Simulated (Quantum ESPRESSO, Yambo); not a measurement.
An input for Yambo 5.3.0 (CsI (Pm-3m)):

```
HF_and_locXC
gw0
dyson
ppa
em1d
rim_cut
RandQpts= 1000000
RandGvec= 1 RL
EXXRLvcs= 76 Ry
VXCRLvcs= 304 Ry
Chimod= "HARTREE"
% BndsRnXp
 1 | 88 |
%
NGsBlkXp= 7 Ry
% LongDrXp
 1 | 1 | 1 |
%
% GbndRnge
 1 | 88 |
%
DysSolver= "n"
ExtendOut
PPAPntXp= 27.21138 eV
% QPkrange
 6 | 6 | 16 | 19 |
 1 | 1 | 16 | 19 |
%
```

```sh
OMP_NUM_THREADS=1 mpirun -n 8 yambo -F gw3.in -J gw3 -C gw3 > gw3.log
```

The stored states that it reads are on a 4×4×4 mesh. It takes space group Pm-3m (No. 221, cubic). The conventional cell has a = 4.567 Å, b = 4.567 Å, c = 4.567 Å, α = 90.00°, β = 90.00°, γ = 90.00°. Nearest to Cs lie 8 I at 3.95 Å. Nearest to I lie 8 Cs at 3.95 Å. Farther neighbours and most contacts between anions are not listed.

Estimate wall time and host memory on 8 MPI ranks of Arm Neoverse V1, shared host.

It took 56 s; on shared hardware allow 28 s to 1.9 min. Peak host memory was 3.7 GiB.

The screening grows as filled bands × empty bands × pairs of k points, times the square of the screening basis for the matrix.

[Paths, hosts, dates, memory and timing lines, banners, echoed tables and standing remarks are left out of the program output.]

[Logs are printed without paths, hosts, clocks, repeated set-up lines and the standing remarks that a program may print on its own settings, such as how far it seeks lower states.]

[Runs of the session that timed out or met a known fault of the program may be left out.]

[Hosts, paths, dates, database ids (printed as entryN), source tags and the programs' standing remarks are cut or masked in the printed files.]

[This study's Quantum ESPRESSO runs used version 7.5.]
